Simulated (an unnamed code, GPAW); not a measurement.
# Optical response of a layer of CuS (model structure)

Aim: how much light one layer of CuS (model structure) absorbs, and at which energies. The cell was made here by substitution or stacking, whether or not such a phase is known. The cell is first relaxed with the unnamed code.

Method: DFT, LDA, plane-wave PAW (GPAW data sets), scalar-relativistic, RPA, optical limit, in GPAW 26.7.0.

## (1) The structure

The cell holds 4 atoms: 2 Cu and 2 S. Its edges and angles: a = 3.572 Å, b = 3.572 Å, c = 29.503 Å, α = 90.0°, β = 90.0°, γ = 90.0°. All Se replaced by S in a single layer of CuSe. Vacuum lies along c. The height across the vacuum is the one that the program set for its solve, not the one typed.

Coordinates:

```cif
data_structure
_symmetry_space_group_name_H-M 'P 1'
_symmetry_Int_Tables_number 1
_cell_length_a 3.5724
_cell_length_b 3.5724
_cell_length_c 29.5030
_cell_angle_alpha 90.000
_cell_angle_beta 90.000
_cell_angle_gamma 90.000
_cell_volume 376.51
loop_
_atom_site_label
_atom_site_type_symbol
_atom_site_fract_x
_atom_site_fract_y
_atom_site_fract_z
_atom_site_occupancy
Cu1 Cu 0.50000 0.00000 0.32222 1
Cu2 Cu 0.00000 0.50000 0.32222 1
S3 S 0.00000 0.00000 0.37055 1
S4 S 0.50000 0.50000 0.27389 1
```

## (2) Relaxation

Spectra hang on bond lengths, so the cell is first brought to its minimum.

This step: DFT, LDA, plane-wave PAW, default files, scalar-relativistic, relaxation (unnamed code).

input.yaml

```yaml
crystal:
  lattice:
    - [3.57237031, 0.0, 0.0]
    - [0.0, 3.57237031, 0.0]
    - [0.0, 0.0, 19.01288089]
  atoms:
    - { symbol: Cu, position: [0.5, 0.0, 0.5] }
    - { symbol: Cu, position: [0.0, 0.5, 0.5] }
    - { symbol: S, position: [0.0, 0.0, 0.57498802] }
    - { symbol: S, position: [0.5, 0.5, 0.42501198] }
  periodic: [true, true, false]
kpoints:
  mp_grid: { grid: [6, 6, 1] }
scf:
  occupations: { method: fermi_dirac, width: 0.05 }
hamiltonian:
  xc: lda
output:
  forces: true
  stress: true
  write_density: true
  write_potential: true
  elf: true
  volumetric_format: npy
relax:
  f_tol: 0.02
  max_steps: 50
  cell: {}
```

Started as:

```sh
dft run input.yaml --threads 1 --pin off --max-ram 4096MiB --backend cpu --events-out ev --progress --plain --runs-dir out
```

Numbers of over 12 decimals in the logs are rounded to 6 here.

The log of the run:

```text
Warning: crystal.periodic: the lattice vector that does not repeat stood 0.000° off the slab's normal, 19.013 Å along it as the deck builds it. The run solves the slab on a vector along the normal, 29.503 Å long, with every atom where it was (on the deck's vector they left 16.16 Å outside them, and the widest stretch free of ions among them is 1.43 Å). A fractional position that the run reports is one of the run's ce [...]
crystal.periodic: the lattice vector that does not repeat stood 0.000° off the slab's normal, 19.013 Å along it as the deck builds it. The run solves the slab on a vector along the normal, 29.503 Å long, with every atom where it was (on the deck's vector they left 16.16 Å outside them, and the widest stretch free of ions among them is 1.43 Å). A fractional position that the run reports is one of the run's cell, which [...]
Engine: dft, aarch64-unknown-linux-gnu
Pseudopotentials: kind: paw
Pseudopotential: Cu, paw, valence charge 19, recommended cutoff 420 eV (normal), Cu.paw
Pseudopotential: S, paw, valence charge 6, recommended cutoff 420 eV (normal), S.paw
Functional definition: SPW92
  exchange = slater_x
  correlation = pw_c
Crystal: 4 atoms, lattice volume = 376.512 Å³
Basis set: ecut = 420 eV, 7287 PW (Γ)
Bands: 30, of which v1, the nominal top of the filled ones, is band 25 counted from 1 (24 counted from 0)
Symmetry: 16 space group operations
Space group: P4/nmm (ITA 129), of the structure as read, at distance tolerance 7.2e-5 Å
k-points: 10 of 36
Non-local potential: Cu, projectors of the file, l = 0: 3, l = 1: 2, l = 2: 3, l = 3: 1
Non-local potential: S, projectors of the file, l = 0: 2, l = 1: 2, l = 2: 2
PAW form: soft (Blöchl's): semilocal exchange-correlation on the pseudo side does not see the compensation charge
PAW frozen core: Cu, regenerated for the run's functional, and the local potential with it (the file was generated under x = pbe(κ = 0.804, μ = 0.219515), c = pbe(β = 0.066725))
PAW frozen core: S, regenerated for the run's functional, and the local potential with it (the file was generated under x = pbe(κ = 0.804, μ = 0.219515), c = pbe(β = 0.066725))
PAW one-centre angular grid: Cu, 590 points (default); XC on 64 Gauss nodes
PAW one-centre angular grid: S, 110 points (default); XC on 64 Gauss nodes
Initial density: superposition of atomic densities (neutral atoms: chi_scale 0, normalization atom), corrected by the library's trained network
Initial wavefunctions: pseudopotential atomic-orbital guess
Functional: x = slater, c = lda
SCF iter   1: F=—  HF=-14850.421869 eV  |F-HF|=—  |Δ(HF+E_count)|=         —  Δρ=5.02e-3  dr2=5.41e-2  ethr=1.77e-3  ⟨swp⟩=14.8  Hψ=2234  notcnv=0
preconditioner: auto → LDOS  [insulator: Δε(μ)=0.211 eV  Ē_g=8.836 eV  σ=0.050 eV  W_gap=0.78  n_scr=46 (ndim 8)  ℏωp=11.2 eV  f_vac=0.793  D(μ)=2.99/eV (n_scr^D=10)  ε∞_Penn≈2.6  β→1.0]
SCF iter   2: F=—  HF=-14850.444887 eV  |F-HF|=—  |Δ(HF+E_count)|=   2.30e-2  Δρ=7.90e-3  dr2=1.20e-1  ethr=1.08e-4  ⟨swp⟩=3.9  Hψ=909  notcnv=0
SCF iter   3: F=—  HF=-14850.405264 eV  |F-HF|=—  |Δ(HF+E_count)|=   3.96e-2  Δρ=1.18e-3  dr2=3.21e-3  ethr=1.08e-4  ⟨swp⟩=2.2  Hψ=602  notcnv=0
SCF iter   4: F=—  HF=-14850.404615 eV  |F-HF|=—  |Δ(HF+E_count)|=   6.49e-4  Δρ=1.76e-4  dr2=1.83e-4  ethr=6.42e-6  ⟨swp⟩=3.2  Hψ=748  notcnv=0
SCF iter   5: F=—  HF=-14850.404632 eV  |F-HF|=—  |Δ(HF+E_count)|=   1.73e-5  Δρ=4.86e-5  dr2=1.07e-5  ethr=3.65e-7  ⟨swp⟩=2.9  Hψ=662  notcnv=0
SCF iter   6: F=—  HF=-14850.404599 eV  |F-HF|=—  |Δ(HF+E_count)|=   3.37e-5  Δρ=1.77e-5  dr2=1.04e-6  ethr=2.14e-8  ⟨swp⟩=2.8  Hψ=618  notcnv=0
SCF iter   7: F=—  HF=-14850.404599 eV  |F-HF|=—  |Δ(HF+E_count)|=   1.37e-8  Δρ=6.78e-6  dr2=1.76e-7  ethr=2.07e-9  ⟨swp⟩=3.1  Hψ=610  notcnv=0
SCF iter   8: F=—  HF=-14850.404599 eV  |F-HF|=—  |Δ(HF+E_count)|=   3.47e-8  Δρ=6.34e-6  dr2=1.07e-7  ethr=2.00e-10  ⟨swp⟩=12.9  Hψ=2719  notcnv=0
SCF iter   9: F=-14850.404599 eV  HF=-14850.404599 eV  |F-HF|=5.52e-8  |Δ(HF+E_count)|=   1.17e-8  Δρ=1.29e-6  dr2=4.55e-9  ethr=2.00e-10  ⟨swp⟩=11.3  Hψ=2314  notcnv=0
SCF 1 converged in 9 iterations: F = -14850.404599 eV  dr2 = 4.55e-9
  greatest PAW one-centre occupation: 1.000 electrons in one spin orbital (limit 2), on the Cu atom at site 1 (counted from 0), in its partial waves of l = 0
relax step   1: F+E_penalty+E_count = -14850.40459879 eV  Δ(F+E_penalty+E_count) = +0.000e0 eV  max|allowed force component| = 4.713e-1 eV/Å  Δτ_max = 0.0000 Å  P = -0.916 N/m  Ω = 376.512 Å³  fix = [c, alpha, beta]  reactions: c -0.000 N/m  (9 SCF iters, dr2 threshold 1.00e-7 eV, accepted)
Crystal: 4 atoms, lattice volume = 377.003 Å³
Initial density: handed on by an earlier stage of this run
Initial wavefunctions: those handed on with the density
iter 1 solved again at ethr=1.06e-6 eV; its pass at ethr=3.10e-3 eV (dr2=5.31e-4 eV) is discarded
SCF iter   1: F=—  HF=-14850.419388 eV  |F-HF|=—  |Δ(HF+E_count)|=         —  Δρ=5.22e-4  dr2=5.85e-4  ethr=1.06e-6  ⟨swp⟩=4.3  Hψ=1819  notcnv=0
preconditioner: auto → LDOS  [insulator: Δε(μ)=0.175 eV  Ē_g=8.928 eV  σ=0.050 eV  W_gap=0.70  n_scr=46 (ndim 8)  ℏωp=11.2 eV  f_vac=0.795  D(μ)=3.44/eV (n_scr^D=12)  ε∞_Penn≈2.6  β→1.0]
SCF iter   2: F=—  HF=-14850.419179 eV  |F-HF|=—  |Δ(HF+E_count)|=   2.09e-4  Δρ=1.48e-4  dr2=9.79e-5  ethr=1.06e-6  ⟨swp⟩=2.0  Hψ=487  notcnv=0
SCF iter   3: F=—  HF=-14850.419171 eV  |F-HF|=—  |Δ(HF+E_count)|=   7.98e-6  Δρ=2.28e-4  dr2=1.18e-4  ethr=1.96e-7  ⟨swp⟩=3.1  Hψ=676  notcnv=0
SCF iter   4: F=—  HF=-14850.419149 eV  |F-HF|=—  |Δ(HF+E_count)|=   2.23e-5  Δρ=1.28e-4  dr2=3.97e-5  ethr=1.96e-7  ⟨swp⟩=2.2  Hψ=420  notcnv=0
SCF iter   5: F=—  HF=-14850.419148 eV  |F-HF|=—  |Δ(HF+E_count)|=   6.80e-7  Δρ=5.23e-5  dr2=7.50e-6  ethr=7.95e-8  ⟨swp⟩=2.3  Hψ=468  notcnv=0
SCF iter   6: F=—  HF=-14850.419152 eV  |F-HF|=—  |Δ(HF+E_count)|=   3.87e-6  Δρ=1.50e-5  dr2=6.47e-7  ethr=1.50e-8  ⟨swp⟩=2.9  Hψ=594  notcnv=0
SCF iter   7: F=-14850.419153 eV  HF=-14850.419153 eV  |F-HF|=2.54e-8  |Δ(HF+E_count)|=   1.28e-6  Δρ=2.47e-6  dr2=1.57e-8  ethr=8.00e-10  ⟨swp⟩=13.7  Hψ=2850  notcnv=0
SCF 2 converged in 7 iterations: F = -14850.419153 eV  dr2 = 1.57e-8
relax step   2: F+E_penalty+E_count = -14850.41915310 eV  Δ(F+E_penalty+E_count) = -1.455e-2 eV  max|allowed force component| = 2.856e-1 eV/Å  Δτ_max = 0.0201 Å  P = -0.345 N/m  Ω = 377.003 Å³  energy of the carried Pulay correction = -2.985e-5 eV  fix = [c, alpha, beta]  reactions: c -0.000 N/m  (7 SCF iters, dr2 threshold 4.00e-7 eV, accepted)
Crystal: 4 atoms, lattice volume = 380.765 Å³
Basis set: ecut = 420 eV, 7363 PW (Γ)
[...]
relax step   4: F+E_penalty+E_count = -14850.43249070 eV  Δ(F+E_penalty+E_count) = -2.308e-3 eV  max|allowed force component| = 1.887e-2 eV/Å  Δτ_max = 0.0113 Å  P = +0.369 N/m  Ω = 384.223 Å³  energy of the carried Pulay correction = -4.646e-4 eV  fix = [c, alpha, beta]  reactions: c +0.000 N/m  (7 SCF iters, dr2 threshold 3.65e-7 eV, accepted)
[...]
relax step   5: F+E_penalty+E_count = -14850.44171592 eV  Δ(F+E_penalty+E_count) = -9.225e-3 eV  max|allowed force component| = 7.237e-2 eV/Å  Δτ_max = 0.0528 Å  P = +0.053 N/m  Ω = 399.454 Å³  energy of the carried Pulay correction = -1.355e-3 eV  fix = [c, alpha, beta]  reactions: c +0.000 N/m  (8 SCF iters, dr2 threshold 2.07e-7 eV, accepted)
[...]
relax step   6: F+E_penalty+E_count = -14850.38824693 eV  Δ(F+E_penalty+E_count) = +5.347e-2 eV  max|allowed force component| = 2.407e-1 eV/Å  Δτ_max = 0.1495 Å  P = -0.966 N/m  Ω = 438.176 Å³  energy of the carried Pulay correction = -3.470e-3 eV  fix = [c, alpha, beta]  (8 SCF iters, dr2 threshold 3.27e-7 eV, rejected (line search))
[...]
relax step   7: F+E_penalty+E_count = -14850.44179686 eV  Δ(F+E_penalty+E_count) = -8.094e-5 eV  max|allowed force component| = 1.401e-1 eV/Å  Δτ_max = 0.0315 Å  P = +0.704 N/m  Ω = 402.189 Å³  energy of the carried Pulay correction = -1.511e-3 eV  fix = [c, alpha, beta]  reactions: c +0.000 N/m  (11 SCF iters, accepted)
[...]
relax step   8: F+E_penalty+E_count = -14850.44501562 eV  Δ(F+E_penalty+E_count) = -3.219e-3 eV  max|allowed force component| = 8.395e-3 eV/Å  Δτ_max = 0.0055 Å  P = -0.017 N/m  Ω = 408.104 Å³  energy of the carried Pulay correction = -1.845e-3 eV  fix = [c, alpha, beta]  reactions: c -0.000 N/m  (7 SCF iters, dr2 threshold 4.00e-7 eV, accepted)
Initial wavefunctions: pseudopotential atomic-orbital guess (no wavefunctions were taken with the density)
iter 1 solved again at ethr=1.62e-6 eV; its pass at ethr=3.10e-3 eV (dr2=8.11e-4 eV) is discarded
SCF iter   1: F=—  HF=-14850.440942 eV  |F-HF|=—  |Δ(HF+E_count)|=         —  Δρ=4.43e-4  dr2=2.10e-5  ethr=1.62e-6  ⟨swp⟩=4.7  Hψ=3278  notcnv=0
preconditioner: auto → LDOS  [metal: Δε(μ)=0.108 eV  Ē_g=8.879 eV  σ=0.050 eV  W_gap=0.42  n_scr=54 (ndim 8)  ℏωp=10.7 eV  f_vac=0.806  D(μ)=4.31/eV (n_scr^D=12)  β→1.0]
SCF iter   2: F=—  HF=-14850.447956 eV  |F-HF|=—  |Δ(HF+E_count)|=   7.01e-3  Δρ=1.89e-4  dr2=1.10e-4  ethr=4.20e-8  ⟨swp⟩=3.5  Hψ=790  notcnv=0
SCF iter   3: F=—  HF=-14850.447933 eV  |F-HF|=—  |Δ(HF+E_count)|=   2.30e-5  Δρ=4.69e-5  dr2=2.00e-5  ethr=4.20e-8  ⟨swp⟩=2.6  Hψ=587  notcnv=0
SCF iter   4: F=—  HF=-14850.447938 eV  |F-HF|=—  |Δ(HF+E_count)|=   5.10e-6  Δρ=1.29e-4  dr2=4.16e-5  ethr=3.99e-8  ⟨swp⟩=2.9  Hψ=651  notcnv=0  recentre
SCF iter   5: F=—  HF=-14850.447888 eV  |F-HF|=—  |Δ(HF+E_count)|=   5.03e-5  Δρ=2.53e-5  dr2=2.09e-6  ethr=3.99e-8  ⟨swp⟩=2.4  Hψ=515  notcnv=0
SCF iter   6: F=—  HF=-14850.447694 eV  |F-HF|=—  |Δ(HF+E_count)|=   1.94e-4  Δρ=5.71e-6  dr2=5.87e-8  ethr=4.19e-9  ⟨swp⟩=2.8  Hψ=508  notcnv=0
SCF iter   7: F=—  HF=-14850.447703 eV  |F-HF|=—  |Δ(HF+E_count)|=   9.84e-6  Δρ=1.55e-6  dr2=6.06e-9  ethr=1.17e-10  ⟨swp⟩=3.1  Hψ=675  notcnv=0
SCF iter   8: F=—  HF=-14850.447703 eV  |F-HF|=—  |Δ(HF+E_count)|=   5.77e-8  Δρ=2.20e-7  dr2=2.25e-10  ethr=1.21e-11  ⟨swp⟩=3.5  Hψ=718  notcnv=0
SCF iter   9: F=—  HF=-14850.447703 eV  |F-HF|=—  |Δ(HF+E_count)|=   2.74e-9  Δρ=1.79e-7  dr2=7.57e-11  ethr=1.00e-12  ⟨swp⟩=1.7  Hψ=381  notcnv=0
SCF iter  10: F=-14850.447703 eV  HF=-14850.447703 eV  |F-HF|=1.11e-10  |Δ(HF+E_count)|=  8.91e-11  Δρ=5.89e-8  dr2=7.43e-12  ethr=1.00e-12  ⟨swp⟩=11.1  Hψ=2188  notcnv=0
SCF 9 converged in 10 iterations: F = -14850.447703 eV  dr2 = 7.43e-12
relax step   9: F+E_penalty+E_count = -14850.44770346 eV  Δ(F+E_penalty+E_count) = -2.688e-3 eV  max|allowed force component| = 9.007e-3 eV/Å  Δτ_max = 0.0000 Å  P = +0.017 N/m  Ω = 408.104 Å³  fix = [c, alpha, beta]  reactions: c +0.000 N/m  stress off target by 1.65e-2 N/m on what of the cell is left free  SCF on the basis re-selected at this cell (its energy is not comparable with the rows above)  (10 SCF iters)
basis re-selected at this cell: Δ(F+E_penalty+E_count) = -2.688e-3 eV, ΔP = +0.033 N/m vs the last step (what re-selecting the basis moved, of the pressure what is left beyond the Pulay correction that the steps carried, after the strain that the cell walked since its last selection, with what the two solves' SCF thresholds leave and, on support functions, any second-order correction that the steps lacked; it is no measure of the basis error at this ecutwfc). The dense FFT grid was sized anew with the basis: this SCF ran on 25×25×200 points, the steps before it on 24×24×200, so part of this shift can come from that change (see relax.cell in the input reference). [rest of the remark cut]
WARN: The output density's exchange-correlation potential varies sharply where the density is thin. Do not read a vacuum level from v_tot or v_xc, or from such a field of the output density. On a cell that repeats whose density bears no net charge and no dipole along the vacuum's axis use v_es (v_loc + v_h of the components); under efield.dipole_correction with no amplitude use v_es + v_field, which holds any externa [...]
SCF converged after 10 iterations
Free energy (F): -14850.447703 eV
Harris-Foulkes:  -14850.447703 eV  (|F-HF|=1.11e-10)
Internal energy: -14850.411667 eV  (E = F + TS)
E sigma→0 (E₀):  -14850.429685 eV
Entropy (-TS):   -0.036037 eV (-9.009 meV/atom)
Fermi energy:    -5.916408 eV
--- Per-component energies (eV) ---
  E_band       = -1730.197101
  E_kinetic    = 813.747605
  E_local      = -116545.938546  (includes V_loc(G=0)·N_el)
  E_nonlocal   = 847.025627
  E_hartree    = 57235.131419
  E_xc         = -370.176598
  E_vxc        = -405.928422  (∫ρ·V_xc dr)
  E_paw        = -4321.238376  (= ΣΔE_a)
  E_vpaw       = -909.367051  (= ΣTr[D̂ρ^β])
  E_aug_tail   = 0.000371  (compensation charges beyond the density's cutoff)
  E_ewald      = 47489.831116
  E_core_change = 1.205715  (= ΣΔE_core)
  E_smearing   = -0.036037  (= −TS)
  E_closure    = 0.000000  (closes the sum)
  Σ components = -14850.447703   (vs F -14850.447703, Δ=0.00e0)
--- Forces (eV/Å), atoms counted from 1 ---
  atom   1  Cu    -0.00000000     0.00000000    -0.00000000
  atom   2  Cu     0.00000000    -0.00000000     0.00000000
  atom   3  S     -0.00000000    -0.00000000    -0.00900681
  atom   4  S      0.00000000     0.00000000     0.00900681
  max |Σ_I F_I| component: 3.03e-28 eV/Å
--- 2D stress c σ (N/m, compression-positive) ---
        0.016522      -0.000000       0.000000
       -0.000000       0.016522      -0.000000
        0.000000      -0.000000       0.000000
  P = ½ c Tr σ = 0.0165 N/m
--- Band table (eV; the first three rows and the last of 10) ---
  k-point 0: bands = [... 21 lower, -7.6372, -7.6372, -5.6602, -5.1415, -5.1415, -2.4087, -1.7494, -1.4180, ... 1 higher]
  k-point 1: bands = [... 21 lower, -7.9825, -7.1343, -5.7017, -5.7009, -5.1999, -1.7729, -1.5558, -0.2580, ... 1 higher]
  k-point 2: bands = [... 21 lower, -8.3002, -6.4680, -6.2172, -5.9094, -5.4142, -1.4563, -0.9482, 0.0934, ... 1 higher]
  k-point 9: bands = [... 21 lower, -8.6327, -7.8661, -7.8661, -7.4555, -7.4555, -0.8432, -0.8432, 0.3247, ... 1 higher]
  the weakly bound empty levels are not read free of the cell's end (no_gap_told)
--- Relaxed structure (8 steps of the walk, 7 accepted, 1 SCFs on fresh bases) ---
  F+E_penalty+E_count = -14850.44770346 eV   max|allowed force component| = 9.007e-3 eV/Å   (the final SCF, on the basis selected at the relaxed cell)
  cell:  # Å, volume = 408.1037 Å³
    - [3.719226, 0, 0]
    - [0, 3.719226, 0]
    - [0, 0, 29.502953]
  atoms:
    - { symbol: Cu, position: [0.500000, 0, 0.322220] }
    - { symbol: Cu, position: [0, 0.500000, 0.322220] }
    - { symbol: S, position: [0, 0, 0.365010] }
    - { symbol: S, position: [0.500000, 0.500000, 0.279430] }
```

It took 74 s on 1 thread of Arm Neoverse V1, shared host; peak memory 0.51 GiB.

With the open boundary the program solves in a cell lengthened to 29.5 Å along the normal; volumes below are of that cell.

Relaxation path:

```csv
step,energy less that of the first step (eV),largest force component (eV/Å),volume (Å³)
1,0.0000,0.4713,376.51
2,-0.0146,0.2856,377.00
3,-0.0256,0.0334,380.76
4,-0.0279,0.0189,384.22
5,-0.0371,0.0724,399.45
6,0.0164,0.2407,438.18
7,-0.0372,0.1401,402.19
8,-0.0404,0.0084,408.10
9*,-0.0431,0.0090,408.10
```

Relaxation steps marked * repeat the geometry before them on a plane-wave basis chosen anew for their cell, so energy and pressure can jump there. Relaxation step 6 was tried and not accepted.

Forces are held to the 16 operations that the run works with; a distortion that breaks them can't arise in this run.

```csv
cell as run,before,after,change
a (Å),3.572,3.719,+4.1 %
b (Å),3.572,3.719,+4.1 %
```

The atoms that moved most (Å, along periodic axes as changes of fractional coordinates times the final cell, across vacuum about the mean position):

```csv
atom,dx,dy,dz,length
S3,0.000,0.000,-0.163,0.163
S4,0.000,0.000,0.163,0.163
```

The relaxed structure:

```xyz
4
Lattice="3.7192 0.0000 0.0000 0.0000 3.7192 0.0000 0.0000 0.0000 29.5030" Properties=species:S:1:pos:R:3
Cu    1.8596    0.0000    9.5064
Cu    0.0000    1.8596    9.5064
S     0.0000    0.0000   10.7689
S     1.8596    1.8596    8.2440
```

The relaxation ends with a largest force component of 0.0090 eV/Å.

(Continued in part 2 of 2.)

[Machine, clock and banner lines and Python warnings are left out of the logs.]

[Logs are printed without paths, hosts, clocks, repeated set-up lines and the standing remarks that a program may print on its own settings, such as how far it seeks lower states.]

[Hosts, paths, dates, database ids (printed as entryN), source tags and the programs' standing remarks are cut or masked in the printed files.]
